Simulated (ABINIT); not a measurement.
# Beyond one shot: LiH (Fm-3m), part 3 of 3

Aim: iterate the self-energy on LiH (Fm-3m) and follow the gap from cycle to cycle.

ABINIT 10.8.3; PBE and many-body steps on it, plane waves. Known limits of the many-body steps: not at the basis limit.

So far. Step 11 (Self-consistent COHSEX, cycle 3): Against the cycle before, the gap moves by +0.219 eV.

The database entry behind the starting cell differs from later determinations by our own check (the deuteride, about 0.2 % short), so it need not match the best structure at ambient conditions.

## 13. Screening, 6×6×6 mesh, 29 bands, screening to 108.8 eV

This step: RPA screening on PBE from quasiparticle energies and orbitals, plane waves, norm-conserving pseudopotentials.

Contents of run.abi:

```
acell 3*1.0 Angstrom
rprim 
  0.000000000000 2.036750000000 2.036750000000
  2.036750000000 -0.000000000000 2.036750000000
  2.036750000000 2.036750000000 -0.000000000000
ntypat 2
znucl 3 1
natom 2
typat 1 2
xred 
  0.000000000000 0.000000000000 0.000000000000
  0.500000000000 0.500000000000 0.500000000000
pp_dirpath "pseudos"
pseudos "Li.upf, H.upf"
ecut 33
ngkpt 6 6 6
nshiftk 1
shiftk 0 0 0
kptopt 1
chksymbreak 0
istwfk *1
occopt 1
irdwfk 1
optdriver 3
nband 29
ecuteps 4
inclvkb 2
awtr 1
symchi 1
gwcalctyp 27
nfreqre 1
nfreqim 0
irdqps 1
nqptdm 15
qptdm 
  0.1666666667 0.0000000000 0.0000000000
  0.3333333333 0.0000000000 0.0000000000
  0.5000000000 0.0000000000 0.0000000000
  0.1666666667 0.1666666667 0.0000000000
  0.3333333333 0.1666666667 0.0000000000
  0.5000000000 0.1666666667 0.0000000000
  -0.3333333333 0.1666666667 0.0000000000
  -0.1666666667 0.1666666667 0.0000000000
  0.3333333333 0.3333333333 0.0000000000
  0.5000000000 0.3333333333 0.0000000000
  -0.3333333333 0.3333333333 0.0000000000
  0.5000000000 0.5000000000 0.0000000000
  0.5000000000 0.3333333333 0.1666666667
  -0.3333333333 0.3333333333 0.1666666667
  -0.3333333333 0.5000000000 0.1666666667
indata_prefix "in"
outdata_prefix "out"
tmpdata_prefix "tmp"
```

Contents of mrgscr.stdin:

```
2
merged
q0_SCR
out_SCR
1
```

Launch:

```
OMP_NUM_THREADS=1 mpirun -n 4 abinit run.abi > log; mrgscr < mrgscr.stdin
```

What it wrote:

```text
.Version 10.8.3 of ABINIT. v10.8.2 released Aug 2026.

 Symmetries : space group Fm -3 m (#225); Bravais cF (face-center cubic)
[... echo of the input left out ...]
== DATASET  1 ==================================================================
-   mpi_nproc: 4, omp_nthreads: 1 (-1 if OMP is not activated)

--- !DatasetInfo
iteration_state: {dtset: 1, }
dimensions: {natom: 2, nkpt: 16, mband: 29, nsppol: 1, nspinor: 1, nspden: 1, mpw: 1056, }
cutoff_energies: {ecut:  33.0, pawecutdg:  -1.0, }
[...]
q-point number  1        q = ( 0.166667, 0.000000, 0.000000) [r.l.u.]
--------------------------------------------------------------------------------
[... chi0 elements left out ...]
  Average fulfillment of the sum rule on Im[epsilon] for q-point    2 :    114.05  [%]

--------------------------------------------------------------------------------
  q-point number  2        q = ( 0.333333, 0.000000, 0.000000) [r.l.u.]
--------------------------------------------------------------------------------
[... chi0 elements left out ...]
  Average fulfillment of the sum rule on Im[epsilon] for q-point    3 :    104.19  [%]

 [... 13 further q-points ...]
```

Elapsed: 3.1 s, on 4 MPI ranks of Arm Neoverse V1, shared host; peak memory 0.38 GiB.

Numbers from this step:

```
plasma frequency                    : 18.07 eV
plane waves in the screening matrix : 59
```

This screening reads the quasiparticle levels of the cycle before.

## 14. Self-consistent COHSEX, cycle 4

This step: self-consistent COHSEX on PBE, plane waves, norm-conserving pseudopotentials.

run.abi: that of step 13 with these lines changed.

```diff
@@ -23,14 +23,10 @@
 irdwfk 1
-optdriver 3
+optdriver 4
 nband 29
-ecuteps 4
-inclvkb 2
-awtr 1
-symchi 1
 gwcalctyp 27
-nfreqre 1
-nfreqim 0
-irdqps 1
-nqptdm 15
-qptdm 
+ecutsigx 33
+symsigma 0
+nkptgw 16
+kptgw 
+  0.0000000000 0.0000000000 0.0000000000
   0.1666666667 0.0000000000 0.0000000000
@@ -50,2 +46,22 @@
   -0.3333333333 0.5000000000 0.1666666667
+bdgw 
+  1 28
+  1 28
+  1 28
+  1 28
+  1 28
+  1 28
+  1 28
+  1 28
+  1 28
+  1 28
+  1 28
+  1 28
+  1 28
+  1 28
+  1 28
+  1 28
+ecuteps 4
+irdscr 1
+irdqps 1
 indata_prefix "in"
```

Launch:

```
OMP_NUM_THREADS=1 mpirun -n 4 abinit run.abi > log
```

What it wrote:

```text
.Version 10.8.3 of ABINIT. v10.8.2 released Aug 2026.

 Symmetries : space group Fm -3 m (#225); Bravais cF (face-center cubic)
[... echo of the input left out ...]
== DATASET  1 ==================================================================
-   mpi_nproc: 4, omp_nthreads: 1 (-1 if OMP is not activated)

--- !DatasetInfo
iteration_state: {dtset: 1, }
dimensions: {natom: 2, nkpt: 16, mband: 29, nsppol: 1, nspinor: 1, nspden: 1, mpw: 1056, }
cutoff_energies: {ecut:  33.0, pawecutdg:  -1.0, }
[...]
.  kptgw no:  3; Maximum DeltaE = (   0.052  -0.000) for band index: 14
[...]
.  kptgw no: 15; Maximum DeltaE = (   0.050  -0.000) for band index: 26
.  kptgw no: 16; Maximum DeltaE = (   0.056   0.000) for band index: 25

== END DATASET(S) ==============================================================
================================================================================

 -outvars: echo values of variables after computation  --------
           etotal      0.0000000000E+00
            nband          29
             nkpt          16
          spgroup         225
 [... the other variables as echoed above ...]

 Calculation completed.
```

Wall time 63 s (4 MPI ranks); peak memory 1.2 GiB; 4.2 min of CPU time.

Numbers from this step:

```
quasiparticle gap on the mesh                         : 7.484 eV
gap of the density functional on the mesh             : 3.022 eV
k of the valence top                                  : -0.3333, 0.5, 0.1667
k of the conduction bottom                            : 0.5, 0.5, 0
least direct quasiparticle gap on the computed points : 7.502 eV
```

Against the cycle before, the gap moves by +0.055 eV.

## 15. Screening, 6×6×6 mesh, 29 bands, screening to 108.8 eV

This step: RPA screening on PBE, plane waves, norm-conserving pseudopotentials.

Contents of run.abi:

```
acell 3*1.0 Angstrom
rprim 
  0.000000000000 2.036750000000 2.036750000000
  2.036750000000 -0.000000000000 2.036750000000
  2.036750000000 2.036750000000 -0.000000000000
ntypat 2
znucl 3 1
natom 2
typat 1 2
xred 
  0.000000000000 0.000000000000 0.000000000000
  0.500000000000 0.500000000000 0.500000000000
pp_dirpath "pseudos"
pseudos "Li.upf, H.upf"
ecut 33
ngkpt 6 6 6
nshiftk 1
shiftk 0 0 0
kptopt 1
chksymbreak 0
istwfk *1
occopt 1
irdwfk 1
optdriver 3
nband 29
ecuteps 4
inclvkb 2
awtr 1
symchi 1
gwcalctyp 27
nfreqre 1
nfreqim 0
mbpt_sciss 5.348 eV
nqptdm 1
qptdm 
  0 0 0
indata_prefix "in"
outdata_prefix "out"
tmpdata_prefix "tmp"
```

What it wrote:

```text
.Version 10.8.3 of ABINIT. v10.8.2 released Aug 2026.

 Symmetries : space group Fm -3 m (#225); Bravais cF (face-center cubic)
[... echo of the input left out ...]
== DATASET  1 ==================================================================
-   mpi_nproc: 4, omp_nthreads: 1 (-1 if OMP is not activated)

--- !DatasetInfo
iteration_state: {dtset: 1, }
dimensions: {natom: 2, nkpt: 16, mband: 29, nsppol: 1, nspinor: 1, nspden: 1, mpw: 1056, }
cutoff_energies: {ecut:  33.0, pawecutdg:  -1.0, }
[...]
[... chi0 elements left out ...]
 For q-point:  0.000010 0.000020 0.000030
  dielectric constant =   2.6880
  dielectric constant without local fields =   2.8343

  Average fulfillment of the sum rule on Im[epsilon] for q-point    1 :     78.49  [%]
[... wings left out ...]
== END DATASET(S) ==============================================================
================================================================================

 -outvars: echo values of variables after computation  --------
           etotal      0.0000000000E+00
            nband          29
             nkpt          16
          spgroup         225
 [... the other variables as echoed above ...]

 Calculation completed.
```

Wall time 1.6 s (4 MPI ranks); peak memory 0.09 GiB; 6 s of CPU time.

Numbers from this step:

```yaml
eps_infinity_with_local_fields_on_this_mesh_along_the_program_s_q_direction: 2.688
the_same_without_local_fields: 2.834
plasma_frequency: 18.07 eV
plane_waves_in_the_screening_matrix: 59
```

This screening uses the functional's bands under a rigid shift, the mean opening of the cycle before.

## 16. Screening, 6×6×6 mesh, 29 bands, screening to 108.8 eV

This step: RPA screening on PBE from quasiparticle energies and orbitals, plane waves, norm-conserving pseudopotentials.

run.abi: that of step 15 with these lines changed.

```diff
@@ -32,6 +32,20 @@
 nfreqim 0
-mbpt_sciss 5.348 eV
-nqptdm 1
+irdqps 1
+nqptdm 15
 qptdm 
-  0 0 0
+  0.1666666667 0.0000000000 0.0000000000
+  0.3333333333 0.0000000000 0.0000000000
+  0.5000000000 0.0000000000 0.0000000000
+  0.1666666667 0.1666666667 0.0000000000
+  0.3333333333 0.1666666667 0.0000000000
+  0.5000000000 0.1666666667 0.0000000000
+  -0.3333333333 0.1666666667 0.0000000000
+  -0.1666666667 0.1666666667 0.0000000000
+  0.3333333333 0.3333333333 0.0000000000
+  0.5000000000 0.3333333333 0.0000000000
+  -0.3333333333 0.3333333333 0.0000000000
+  0.5000000000 0.5000000000 0.0000000000
+  0.5000000000 0.3333333333 0.1666666667
+  -0.3333333333 0.3333333333 0.1666666667
+  -0.3333333333 0.5000000000 0.1666666667
 indata_prefix "in"
```

mrgscr.stdin is that of step 13.

Launch:

```
OMP_NUM_THREADS=1 mpirun -n 4 abinit run.abi > log; mrgscr < mrgscr.stdin
```

What it wrote:

```text
.Version 10.8.3 of ABINIT. v10.8.2 released Aug 2026.

 Symmetries : space group Fm -3 m (#225); Bravais cF (face-center cubic)
[... echo of the input left out ...]
== DATASET  1 ==================================================================
-   mpi_nproc: 4, omp_nthreads: 1 (-1 if OMP is not activated)

--- !DatasetInfo
iteration_state: {dtset: 1, }
dimensions: {natom: 2, nkpt: 16, mband: 29, nsppol: 1, nspinor: 1, nspden: 1, mpw: 1056, }
cutoff_energies: {ecut:  33.0, pawecutdg:  -1.0, }
[...]
q-point number  1        q = ( 0.166667, 0.000000, 0.000000) [r.l.u.]
--------------------------------------------------------------------------------
[... chi0 elements left out ...]
  Average fulfillment of the sum rule on Im[epsilon] for q-point    2 :    114.23  [%]

--------------------------------------------------------------------------------
  q-point number  2        q = ( 0.333333, 0.000000, 0.000000) [r.l.u.]
--------------------------------------------------------------------------------
[... chi0 elements left out ...]
  Average fulfillment of the sum rule on Im[epsilon] for q-point    3 :    104.35  [%]

 [... 13 further q-points ...]
```

It took 3.1 s on 4 MPI ranks; peak memory 0.38 GiB.

This step gave:

- plasma frequency: 18.07 eV
- plane waves in the screening matrix: 59

This screening reads the quasiparticle levels of the cycle before.

## 17. Self-consistent COHSEX, cycle 5

This step: self-consistent COHSEX on PBE, plane waves, norm-conserving pseudopotentials.

run.abi: that of step 16 with these lines changed.

```diff
@@ -23,14 +23,10 @@
 irdwfk 1
-optdriver 3
+optdriver 4
 nband 29
-ecuteps 4
-inclvkb 2
-awtr 1
-symchi 1
 gwcalctyp 27
-nfreqre 1
-nfreqim 0
-irdqps 1
-nqptdm 15
-qptdm 
+ecutsigx 33
+symsigma 0
+nkptgw 16
+kptgw 
+  0.0000000000 0.0000000000 0.0000000000
   0.1666666667 0.0000000000 0.0000000000
@@ -50,2 +46,22 @@
   -0.3333333333 0.5000000000 0.1666666667
+bdgw 
+  1 28
+  1 28
+  1 28
+  1 28
+  1 28
+  1 28
+  1 28
+  1 28
+  1 28
+  1 28
+  1 28
+  1 28
+  1 28
+  1 28
+  1 28
+  1 28
+ecuteps 4
+irdscr 1
+irdqps 1
 indata_prefix "in"
```

Launch:

```
OMP_NUM_THREADS=1 mpirun -n 4 abinit run.abi > log
```

What it wrote:

```text
.Version 10.8.3 of ABINIT. v10.8.2 released Aug 2026.

 Symmetries : space group Fm -3 m (#225); Bravais cF (face-center cubic)
[... echo of the input left out ...]
== DATASET  1 ==================================================================
-   mpi_nproc: 4, omp_nthreads: 1 (-1 if OMP is not activated)

--- !DatasetInfo
iteration_state: {dtset: 1, }
dimensions: {natom: 2, nkpt: 16, mband: 29, nsppol: 1, nspinor: 1, nspden: 1, mpw: 1056, }
cutoff_energies: {ecut:  33.0, pawecutdg:  -1.0, }
[...]
.  kptgw no:  3; Maximum DeltaE = (   0.013  -0.000) for band index: 14
[...]
.  kptgw no: 15; Maximum DeltaE = (   0.013   0.000) for band index: 26
.  kptgw no: 16; Maximum DeltaE = (   0.014  -0.000) for band index: 25

== END DATASET(S) ==============================================================
================================================================================

 -outvars: echo values of variables after computation  --------
           etotal      0.0000000000E+00
            nband          29
             nkpt          16
          spgroup         225
 [... the other variables as echoed above ...]

 Calculation completed.
```

Wall time 63 s (4 MPI ranks); peak memory 1.2 GiB.

Numbers from this step:

```
quasiparticle gap on the mesh                         : 7.499 eV
gap of the density functional on the mesh             : 3.022 eV
k of the valence top                                  : -0.3333, 0.5, 0.1667
k of the conduction bottom                            : 0.5, 0.5, 0
least direct quasiparticle gap on the computed points : 7.518 eV
```

Against the cycle before, the gap moves by +0.015 eV.

## 18. The runs together

Times are wall times on 4 MPI ranks of Arm Neoverse V1, shared host, good to a factor of about two. A run's time includes the screening step that it read.

```csv
run,mesh,bands,screening cutoff (eV),DFT gap (eV),gap on the mesh (eV),direct (eV),ε∞ used,time
G0W0,6×6×6,29,108.8,3.022,4.826,4.826,4.18,5.3 s
"self-consistent COHSEX, cycle 1",6×6×6,29,108.8,3.022,6.311,6.332,4.18,65 s
"self-consistent COHSEX, cycle 2",6×6×6,29,108.8,3.022,7.210,7.223,2.89,69 s
"self-consistent COHSEX, cycle 3",6×6×6,29,108.8,3.022,7.429,7.445,2.73,67 s
"self-consistent COHSEX, cycle 4",6×6×6,29,108.8,3.022,7.484,7.502,2.70,67 s
"self-consistent COHSEX, cycle 5",6×6×6,29,108.8,3.022,7.499,7.518,2.69,68 s
```

## 19. Outcome

| Property | Result |
| --- | --- |
| G0W0 | 4.826 eV |
| self-consistent COHSEX, cycle 1 | 6.311 eV |
| self-consistent COHSEX, cycle 2 | 7.210 eV |
| self-consistent COHSEX, cycle 3 | 7.429 eV |
| self-consistent COHSEX, cycle 4 | 7.484 eV |
| self-consistent COHSEX, cycle 5 | 7.499 eV |
| known limits | not at the basis limit |

In words: Only the bands that the input lists are updated; the others, empty or deep, keep the functional's energies or take a rigid shift. Self-consistent COHSEX ends at 7.50 eV, +2.67 eV from G0W0, after 5 cycles that took 5.6 min beside the first screening; the last moved the gap by 0.015 eV. Bands and cutoff are finite, so the gap is not at the basis limit. The miss can reach some tenths of an eV and take either sign; the mesh is an error of its own. In the updated screening the q = 0 part is built from Kohn-Sham bands under a rigid shift, the other q from the quasiparticle levels.

[Paths, hosts, dates, memory and timing lines, banners, echoed tables and standing remarks are left out of the program output.]

[Logs are printed without paths, hosts, clocks, repeated set-up lines and the standing remarks that a program may print on its own settings, such as how far it seeks lower states.]

[Runs of the session that timed out or met a known fault of the program may be left out.]

[Hosts, paths, dates, database ids (printed as entryN), source tags and the programs' standing remarks are cut or masked in the printed files.]

[G0W0 gaps are taken among the corrected bands and points alone; a level outside them can change the order at an edge.]

[Where the unnamed code stands beside ABINIT at settings called matched, ABINIT's density can come from a denser mesh and the files from another edition; pairs whose starting gaps differed by over 0.03 eV were left out, so agreement reads better than it is.]
